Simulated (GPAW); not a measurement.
An input for GPAW 26.7.0 (CuBiSeO (P4/nmm)):

```python
import json
import numpy as np
from gpaw.mpi import world
from gpaw.response.g0w0 import G0W0

gw = G0W0('full.gpw',
    filename='gw',
    kpts=[0, 1, 3],
    bands=(36, 40),
    ecut=100,
    nbands=321,
    integrate_gamma='reciprocal',
    ppa=True)
gw.calculate()
res = {mode: {k: v for k, v in r.items() if k != 'sigma_eskwn'}
       for mode, r in gw.all_results.items()}

if world.rank == 0:
    with open('result.json', 'w') as f:
        json.dump(res, f, default=lambda x: x.tolist())
```

```sh
mpirun -n 4 gpaw python run.py
```

The stored states that it reads are on a 4×4×2 mesh. It takes space group P4/nmm (No. 129, tetragonal). Conventional cell: a = 3.950 Å, b = 3.950 Å, c = 9.068 Å, α = 90.00°, β = 90.00°, γ = 90.00°. Nearest to Cu lie 4 Se at 2.52 Å and 4 Cu at 2.79 Å. Nearest to Bi lie 4 O at 2.35 Å and 4 Se at 3.27 Å. Nearest to Se lie 4 Cu at 2.52 Å and 4 Bi at 3.27 Å. Nearest to O lie 4 Bi at 2.35 Å. Farther neighbours and most contacts between anions are not listed.

**Question.** Estimate wall time and host memory on 4 MPI ranks of AMD EPYC 9R45, shared host.

It took 4.3 min; on shared hardware allow 2.1 min to 8.6 min. Peak host memory was 2.8 GiB.

The screening grows as filled bands × empty bands × pairs of k points, times the square of the screening basis for the matrix.

[Paths, hosts, dates, memory and timing lines, banners, echoed tables and standing remarks are left out of the program output.]

[Logs are printed without paths, hosts, clocks, repeated set-up lines and the standing remarks that a program may print on its own settings, such as how far it seeks lower states.]

[Runs of the session that timed out or met a known fault of the program may be left out.]

[Hosts, paths, dates, database ids (printed as entryN), source tags and the programs' standing remarks are cut or masked in the printed files.]
